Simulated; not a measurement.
# V_Br (site 2) in SrBr2 (Pnma), charge −1

How does the lattice of SrBr2 (Pnma) respond to V_Br (site 2) at charge −1, and which states lie at the filling edge? The model is a cell of 72 host atoms with 1 Br taken out.

Main program and level: unnamed code; plane-wave PAW DFT, PBEsol; relaxation and single points of a defect supercell at fixed charge in a uniform background.

### Step 1. Starting point

The cell holds 71 atoms: 24 Sr and 47 Br. Cell: a = 11.228 Å, b = 14.057 Å, c = 15.403 Å, α = 90.0°, β = 90.0°, γ = 90.0°. It derives from SrBr2 (space group Pnma). Nearest the centre at fractional (0.390, 0.583, 0.309): Sr28 at 3.12 Å, Sr50 at 3.12 Å, Sr27 at 3.12 Å, Sr26 at 3.13 Å, Br54 at 3.79 Å, Br30 at 3.79 Å, Br35 at 3.84 Å, Br53 at 3.85 Å. The cell carries charge −1.

As a file:

```xyz
71
Lattice="11.2284 0.0000 0.0000 0.0000 14.0567 0.0000 0.0000 0.0000 15.4034" Properties=species:S:1:pos:R:3 pbc="T T T"
Sr    9.3400    1.1714    1.0496
Sr    1.8883    3.5142    6.6521
Sr    3.7258    1.1714    2.8012
Sr    7.5025    3.5142    4.9005
Br    4.3842    3.5142    4.7567
Br    6.8442    1.1714    2.9450
Br    1.4026    1.1714    4.7745
Br    1.2300    1.1714    0.9059
Br    7.0168    1.1714    6.7780
Br    9.8258    3.5142    2.9272
Br    9.9984    3.5142    6.7958
Br    4.2116    3.5142    0.9236
Sr    9.3400    1.1714    8.7513
Sr    1.8883    3.5142   14.3538
Sr    3.7258    1.1714   10.5029
Sr    7.5025    3.5142   12.6022
Br    4.3842    3.5142   12.4584
Br    6.8442    1.1714   10.6466
Br    1.4026    1.1714   12.4762
Br    1.2300    1.1714    8.6076
Br    7.0168    1.1714   14.4797
Br    9.8258    3.5142   10.6289
Br    9.9984    3.5142   14.4975
Br    4.2116    3.5142    8.6253
Sr    9.3400    5.8570    1.0496
Sr    1.8883    8.1997    6.6521
Sr    3.7258    5.8570    2.8012
Sr    7.5025    8.1997    4.9005
Br    6.8442    5.8570    2.9450
Br    1.4026    5.8570    4.7745
Br    1.2300    5.8570    0.9059
Br    7.0168    5.8570    6.7780
Br    9.8258    8.1997    2.9272
Br    9.9984    8.1997    6.7958
Br    4.2116    8.1997    0.9236
Sr    9.3400    5.8570    8.7513
Sr    1.8883    8.1997   14.3538
Sr    3.7258    5.8570   10.5029
Sr    7.5025    8.1997   12.6022
Br    4.3842    8.1997   12.4584
Br    6.8442    5.8570   10.6466
Br    1.4026    5.8570   12.4762
Br    1.2300    5.8570    8.6076
Br    7.0168    5.8570   14.4797
Br    9.8258    8.1997   10.6289
Br    9.9984    8.1997   14.4975
Br    4.2116    8.1997    8.6253
Sr    9.3400   10.5425    1.0496
Sr    1.8883   12.8853    6.6521
Sr    3.7258   10.5425    2.8012
Sr    7.5025   12.8853    4.9005
Br    4.3842   12.8853    4.7567
Br    6.8442   10.5425    2.9450
Br    1.4026   10.5425    4.7745
Br    1.2300   10.5425    0.9059
Br    7.0168   10.5425    6.7780
Br    9.8258   12.8853    2.9272
Br    9.9984   12.8853    6.7958
Br    4.2116   12.8853    0.9236
Sr    9.3400   10.5425    8.7513
Sr    1.8883   12.8853   14.3538
Sr    3.7258   10.5425   10.5029
Sr    7.5025   12.8853   12.6022
Br    4.3842   12.8853   12.4584
Br    6.8442   10.5425   10.6466
Br    1.4026   10.5425   12.4762
Br    1.2300   10.5425    8.6076
Br    7.0168   10.5425   14.4797
Br    9.8258   12.8853   10.6289
Br    9.9984   12.8853   14.4975
Br    4.2116   12.8853    8.6253
```

Known beforehand: the electronic dielectric constant, (3.26, 3.26, 3.29), and the static one, (6.43, 6.55, 6.35), from a response run on this crystal (DFPT, PBEsol) at that run's own cell.

The cell's shortest repeat is 11.2 Å.

### Step 2. Relaxation, PBEsol

Each atom starts 0.05 Å or so off its site in a random direction: a symmetric start keeps its symmetry, and would miss off-centre moves and Jahn–Teller distortions. Forces are taken at one point at (¼, ¼, ¼). The cell holds 1 electron more than the neutral one, with a uniform background that keeps it neutral on the whole.

qm1.relax/input.yaml reads:

```yaml
crystal:
  lattice:
    - [11.2283681, 0.0, 0.0]
    - [0.0, 4.68556281, 0.0]
    - [0.0, 0.0, 7.70168959]
  atoms:
    - { symbol: Sr, position: [0.83182333, 0.25, 0.13628497] }
    - { symbol: Sr, position: [0.16817667, 0.75, 0.86371503] }
    - { symbol: Sr, position: [0.33182333, 0.25, 0.36371503] }
    - { symbol: Sr, position: [0.66817667, 0.75, 0.63628497] }
    - { symbol: Br, position: [0.39045606, 0.75, 0.61762279] }
    - { symbol: Br, position: [0.60954394, 0.25, 0.38237721] }
    - { symbol: Br, position: [0.12491414, 0.25, 0.6199282] }
    - { symbol: Br, position: [0.10954394, 0.25, 0.11762279] }
    - { symbol: Br, position: [0.62491414, 0.25, 0.8800718] }
    - { symbol: Br, position: [0.87508586, 0.75, 0.3800718] }
    - { symbol: Br, position: [0.89045606, 0.75, 0.88237721] }
    - { symbol: Br, position: [0.37508586, 0.75, 0.1199282] }
  supercell: [1, 3, 2]
  defects: [{ vacancy: 28 }]
total_charge: -1
basis:
  ecutwfc: 420
  xc_grid: 2
hamiltonian:
  xc: pbesol
  pseudopotentials: { kind: paw, paw: { folder: soft_1 }, xc_functional: pbe }
kpoints:
  mp_grid: { grid: [1, 1, 1], shift: [0.25, 0.25, 0.25] }
scf:
  occupations: { method: fixed }
  max_iter: 80
output:
  forces: true
  charged_corrections: { epsilon: [3.26, 3.26, 3.29], static_epsilon: [6.43, 6.55, 6.35] }
relax:
  f_tol: 0.02
  max_steps: 80
  random_displacement: { amplitude: 0.05, seed: 1322 }
checkpoint:
  write: "../qm1.relax.run"
  compress: false
  write_wavefunctions: true
  write_every: 100000
```

Run with:

```sh
dft run input.yaml --threads 4 --pin off --max-ram 15073MiB --backend cpu --events-out ev --progress --plain --runs-dir out
```

Numbers of over 12 decimals in the logs are rounded to 6 here.

Output:

```text
[... repeated set-up lines and file paths are left out, and long positions are rounded to six places ...]
Engine: dft, aarch64-unknown-linux-gnu
Pseudopotentials: kind: paw
Pseudopotential: Sr, paw, valence charge 10, recommended cutoff 420 eV (normal), soft_1/Sr.paw
Pseudopotential: Br, paw, valence charge 7, recommended cutoff 420 eV (normal), soft_1/Br.paw
Functional definition: PBEsol
  exchange = pbesol_x
  correlation = pbesol_c
Crystal: 71 atoms, lattice volume = 2431.172 Å³
Basis set: ecut = 420 eV, 47533 PW (Γ), exchange–correlation on 160×192×216 points (8 copies of the dense FFT grid, shifted against one another)
Bands: 356, of which v1, the nominal top of the filled ones, is band 285 counted from 1 (284 counted from 0)
Symmetry: 1 space group operations
k-points: 1
Non-local potential: Sr, projectors of the file, l = 0: 3, l = 1: 2, l = 2: 2
Non-local potential: Br, projectors of the file, l = 0: 2, l = 1: 2, l = 2: 2
PAW form: soft (Blöchl's): semilocal exchange-correlation on the pseudo side does not see the compensation charge
PAW frozen core: Sr, regenerated for the run's functional, and the local potential with it (the file was generated under x = pbe(κ = 0.804, μ = 0.219515), c = pbe(β = 0.066725))
PAW frozen core: Br, regenerated for the run's functional, and the local potential with it (the file was generated under x = pbe(κ = 0.804, μ = 0.219515), c = pbe(β = 0.066725))
PAW one-centre angular grid: Sr, 110 points (default); XC on 64 Gauss nodes
PAW one-centre angular grid: Br, 110 points (default); XC on 64 Gauss nodes
Initial density: superposition of atomic densities (chi_scale 0.1, normalization cell, long waves kept (reshape's long-wave potential 0.22 eV rms))
Initial wavefunctions: pseudopotential atomic-orbital guess
Functional: x = pbesol(κ = 0.804, μ = 0.123457), c = pbesol(β = 0.046)
SCF iter   1: F=—  HF=-212605.231688 eV  |F-HF|=—  |Δ(HF+E_count)|=         —  Δρ=3.77e-2  dr2=9.60e1  ethr=3.10e-3  ⟨swp⟩=10.0  Hψ=1411  notcnv=0  defer=69
preconditioner: auto → Resta (q_TF=auto, 2.142 Å⁻¹)  ε∞=5.0  [insulator: Δε(μ)=1.207 eV  Ē_g=6.334 eV  n_scr=396 (ndim 8)  ℏωp=12.7 eV  f_vac=0.012  ε∞_Penn≈5.0]
SCF iter   2: F=—  HF=-212578.383682 eV  |F-HF|=—  |Δ(HF+E_count)|=    2.68e1  Δρ=1.60e-2  dr2=2.07e1  ethr=3.10e-3  ⟨swp⟩=7.0  Hψ=678  notcnv=0  defer=69
SCF iter   3: F=—  HF=-212571.413411 eV  |F-HF|=—  |Δ(HF+E_count)|=    6.97e0  Δρ=5.11e-3  dr2=1.21e0  ethr=3.10e-3  ⟨swp⟩=6.0  Hψ=929  notcnv=0  defer=68
SCF iter   4: F=—  HF=-212571.239652 eV  |F-HF|=—  |Δ(HF+E_count)|=   1.74e-1  Δρ=1.10e-3  dr2=6.66e-2  ethr=2.12e-4  ⟨swp⟩=5.0  Hψ=678  notcnv=0  defer=69
SCF iter   5: F=—  HF=-212571.286267 eV  |F-HF|=—  |Δ(HF+E_count)|=   4.66e-2  Δρ=3.88e-4  dr2=9.42e-3  ethr=1.17e-5  ⟨swp⟩=4.0  Hψ=441  notcnv=0  defer=69
SCF iter   6: F=—  HF=-212571.303154 eV  |F-HF|=—  |Δ(HF+E_count)|=   1.69e-2  Δρ=1.24e-4  dr2=7.47e-4  ethr=1.65e-6  ⟨swp⟩=5.0  Hψ=506  notcnv=0  defer=69
SCF iter   7: F=—  HF=-212571.305254 eV  |F-HF|=—  |Δ(HF+E_count)|=   2.10e-3  Δρ=3.81e-5  dr2=1.02e-4  ethr=1.31e-7  ⟨swp⟩=3.0  Hψ=455  notcnv=0  defer=69
SCF iter   8: F=—  HF=-212571.305461 eV  |F-HF|=—  |Δ(HF+E_count)|=   2.07e-4  Δρ=1.02e-5  dr2=6.57e-6  ethr=1.79e-8  ⟨swp⟩=5.0  Hψ=493  notcnv=0  defer=69
SCF iter   9: F=-212571.305470 eV  HF=-212571.305470 eV  |F-HF|=7.65e-7  |Δ(HF+E_count)|=   8.70e-6  Δρ=4.01e-6  dr2=1.02e-6  ethr=1.15e-9  ⟨swp⟩=8.0  Hψ=1076  notcnv=0
SCF 1 converged in 9 iterations: F = -212571.305470 eV  dr2 = 1.02e-6
  greatest PAW one-centre occupation: 0.986 electrons in one spin orbital (limit 2), on the Sr atom at site 49 (counted from 0), in its partial waves of l = 0
relax step   1: F+E_penalty+E_count = -212571.30547039 eV  Δ(F+E_penalty+E_count) = +0.000e0 eV  max|allowed force component| = 5.014e-1 eV/Å  Δτ_max = 0.0000 Å  (9 SCF iters, dr2 threshold 1.00e-5 eV, accepted)
[... the SCF cycles and remarks between the steps are left out from here to the last step ...]
relax step   2: F+E_penalty+E_count = -212571.82742089 eV  Δ(F+E_penalty+E_count) = -5.220e-1 eV  max|allowed force component| = 2.029e-1 eV/Å  Δτ_max = 0.1936 Å  (6 SCF iters, dr2 threshold 1.57e-5 eV, accepted)
relax step   3: F+E_penalty+E_count = -212571.89539188 eV  Δ(F+E_penalty+E_count) = -6.797e-2 eV  max|allowed force component| = 5.213e-2 eV/Å  Δτ_max = 0.2000 Å  (6 SCF iters, dr2 threshold 2.57e-6 eV, accepted)
relax step   4: F+E_penalty+E_count = -212571.90155337 eV  Δ(F+E_penalty+E_count) = -6.161e-3 eV  max|allowed force component| = 4.491e-2 eV/Å  Δτ_max = 0.0578 Å  (7 SCF iters, accepted)
relax step   5: F+E_penalty+E_count = -212571.90427317 eV  Δ(F+E_penalty+E_count) = -2.720e-3 eV  max|allowed force component| = 2.459e-2 eV/Å  Δτ_max = 0.0449 Å  (6 SCF iters, accepted)
SCF iter   1: F=—  HF=-212571.905857 eV  |F-HF|=—  |Δ(HF+E_count)|=         —  Δρ=2.75e-4  dr2=3.08e-3  ethr=4.70e-6  ⟨swp⟩=7.0  Hψ=1088  notcnv=0  defer=69
SCF iter   2: F=—  HF=-212571.905099 eV  |F-HF|=—  |Δ(HF+E_count)|=   7.58e-4  Δρ=1.34e-4  dr2=6.40e-4  ethr=5.41e-7  ⟨swp⟩=2.0  Hψ=615  notcnv=0  defer=69
SCF iter   3: F=—  HF=-212571.904936 eV  |F-HF|=—  |Δ(HF+E_count)|=   1.63e-4  Δρ=2.59e-5  dr2=1.65e-5  ethr=1.12e-7  ⟨swp⟩=2.0  Hψ=548  notcnv=0  defer=69
SCF iter   4: F=—  HF=-212571.905244 eV  |F-HF|=—  |Δ(HF+E_count)|=   3.07e-4  Δρ=4.48e-6  dr2=9.01e-7  ethr=2.90e-9  ⟨swp⟩=3.0  Hψ=567  notcnv=0  defer=68
SCF iter   5: F=-212571.905244 eV  HF=-212571.905244 eV  |F-HF|=7.28e-8  |Δ(HF+E_count)|=   2.91e-7  Δρ=1.35e-6  dr2=9.57e-8  ethr=1.75e-11  ⟨swp⟩=7.0  Hψ=1336  notcnv=0
SCF 6 converged in 5 iterations: F = -212571.905244 eV  dr2 = 9.57e-8
relax step   6: F+E_penalty+E_count = -212571.90524401 eV  Δ(F+E_penalty+E_count) = -9.708e-4 eV  max|allowed force component| = 5.807e-3 eV/Å  Δτ_max = 0.0152 Å  (5 SCF iters, accepted)
NSCF: frozen V_eff on 1 k-points
the band table was solved once a step of the walk had ended and its energy, with any forces and stress, was formed, with the checks that follow a solve (1922 applications of the Hamiltonian). They found nothing against the state; [...]
SCF converged after 5 iterations
Free energy (F): -212571.905244 eV
Harris-Foulkes:  -212571.905244 eV  (|F-HF|=7.28e-8)
Internal energy: -212571.905244 eV  (E = F + TS)
E sigma→0 (E₀):  -212571.905244 eV
Fermi energy:    6.572195 eV
--- Per-component energies (eV) ---
  E_band       = -3768.256377
  E_kinetic    = 11810.263637
  E_local      = -28683.275121  (includes V_loc(G=0)·N_el)
  E_nonlocal   = 8065.542464
  E_hartree    = 7612.936634
  E_xc         = -13364.640595
  E_vxc        = -8896.499805  (∫ρ·V_xc dr)
  E_paw        = -170003.615182  (= ΣΔE_a)
  E_vpaw       = -1290.160482  (= ΣTr[D̂ρ^β])
  E_aug_tail   = -0.000399  (compensation charges beyond the density's cutoff)
  E_ewald      = -28016.677765
  E_core_change = 7.561083  (= ΣΔE_core)
  E_smearing   = -0.000000  (= −TS)
  E_closure    = -0.000000  (closes the sum)
  E_deformation_potential = -10.673072  (in the stress; not in F)
  Σ components = -212571.905244   (vs F -212571.905244, Δ=0.00e0)
--- Forces (eV/Å), atoms counted from 1 ---
  atom   1  Sr     0.00094371     0.00005303     0.00107916
  atom   2  Sr     0.00069085     0.00154511    -0.00049335
  [... 23 atoms left out ...]
  atom  26  Sr     0.00162659    -0.00056062    -0.00045808
  atom  27  Sr     0.00439439    -0.00293715     0.00580571
  atom  28  Sr    -0.00197481     0.00024942    -0.00165954
  atom  29  Br    -0.00088145     0.00072267     0.00124222
  atom  30  Br    -0.00016032    -0.00292826    -0.00270927
  [... 4 atoms left out ...]
  atom  35  Br    -0.00038739     0.00002124    -0.00315455
  [... 11 atoms left out ...]
  atom  47  Br     0.00418111    -0.00002613     0.00539383
  [... 2 atoms left out ...]
  atom  50  Sr     0.00517197     0.00297269     0.00572578
  [... 2 atoms left out ...]
  atom  53  Br    -0.00086228    -0.00061125     0.00117464
  atom  54  Br    -0.00042762     0.00318818    -0.00293413
  [... 17 atoms left out ...]
  max |Σ_I F_I| component: 2.42e-4 eV/Å
--- Charged-cell corrections in eV (Makov–Payne, q = -1.000 e, ε = [6.430, 6.550, 6.350]) ---
  F (periodic)     = -212571.905244  (uncorrected; the corrections below are reported, never added to it)
  E_corr1          = +0.229233  (monopole, q²α_M/2ε̄L, of the cell on which ε is isotropic)
  F Makov-Payne    = -212571.676011  (F + E_corr1; no measured alignment; for a localised charge, not one spread in a band: unchecked)
  no potential alignment in this run, which stands beside a crystal: run the host's input off dft write-host-input, and read the two finished runs by dft place-levels (neither reads a slab, a wire or a sheet, whose cell leaves a vacuum)
--- Band table (eV) ---
  k-point 0: bands = ["-30.5280", "-30.5270", "-30.5207", "-30.5044", [... 348 left out ...] "9.3541", "9.3749", "9.3947", "9.4146"]
--- Relaxed structure (6 steps of the walk, 6 accepted, 0 SCFs on fresh bases) ---
  F+E_penalty+E_count = -212571.90524401 eV   max|allowed force component| = 5.807e-3 eV/Å
  atoms:
    - { symbol: Sr, position: [0.831161, 0.083248, 0.067820] }
    - { symbol: Sr, position: [0.169797, 0.249764, 0.432427] }
    [... 23 atoms left out ...]
    - { symbol: Sr, position: [0.183474, 0.583311, 0.417466] }
    - { symbol: Sr, position: [0.329951, 0.428905, 0.190453] }
    - { symbol: Sr, position: [0.629015, 0.583360, 0.317763] }
    - { symbol: Br, position: [0.606186, 0.410788, 0.189796] }
    - { symbol: Br, position: [0.115651, 0.410693, 0.309033] }
    [... 4 atoms left out ...]
    - { symbol: Br, position: [0.378208, 0.583322, 0.054385] }
    [... 11 atoms left out ...]
    - { symbol: Br, position: [0.380508, 0.583314, 0.557041] }
    [... 2 atoms left out ...]
    - { symbol: Sr, position: [0.330187, 0.737705, 0.190419] }
    [... 2 atoms left out ...]
    - { symbol: Br, position: [0.606297, 0.755958, 0.189546] }
    - { symbol: Br, position: [0.115940, 0.755995, 0.309019] }
    [... 17 atoms left out ...]
```

The job ended after 3.6 min (4 threads of Arm Neoverse V2, shared host; peak memory 4.3 GiB).

The steps of the relaxation:

| step | energy less that of the first step (eV) | largest force component (eV/Å) |
| --- | --- | --- |
| 1 | 0.0000 | 0.5014 |
| 2 | -0.5220 | 0.2029 |
| 3 | -0.5899 | 0.0521 |
| 4 | -0.5961 | 0.0449 |
| 5 | -0.5988 | 0.0246 |
| 6 | -0.5998 | 0.0058 |

The atoms that moved most (Å, from the sites as typed, ahead of the random displacement, the mean shift of all atoms taken out):

| atom | dx | dy | dz | length |
| --- | --- | --- | --- | --- |
| Sr28 | -0.437 | 0.000 | -0.006 | 0.437 |
| Sr26 | 0.174 | 0.000 | -0.222 | 0.282 |
| Sr50 | -0.016 | -0.173 | 0.132 | 0.218 |
| Sr27 | -0.019 | 0.172 | 0.132 | 0.218 |
| Br33 | -0.206 | 0.000 | 0.053 | 0.213 |
| Br30 | -0.102 | -0.084 | -0.014 | 0.133 |
| Br54 | -0.098 | 0.084 | -0.015 | 0.130 |
| Br53 | -0.034 | 0.084 | -0.025 | 0.094 |

The largest force component ends at 0.0058 eV/Å, within the tolerance of 0.02 eV/Å. The energy fell by 0.60 eV, counted from the randomly displaced start.

The atoms nearest to the centre after the run:

| atom | distance (Å) |
| --- | --- |
| Sr28 | 2.682 |
| Sr26 | 2.864 |
| Sr50 | 2.914 |
| Sr27 | 2.915 |
| Br47 | 3.825 |
| Br29 | 3.887 |
| Br53 | 3.891 |
| Br35 | 3.921 |
| Br54 | 3.923 |
| Br30 | 3.926 |

(Part 1 of 3 ends here.)

[Logs are printed without paths, hosts, clocks, repeated set-up lines and the standing remarks that a program may print on its own settings, such as how far it seeks lower states.]

[Hosts, paths, dates, database ids (printed as entryN), source tags and the programs' standing remarks are cut or masked in the printed files.]

[A defect's name tells the site on which it was built; relaxed atoms can leave that site.]

[For some hosts the program warned that the k-mesh of the response run may be too coarse for force constants and the static dielectric constant; such warnings are not shown here.]
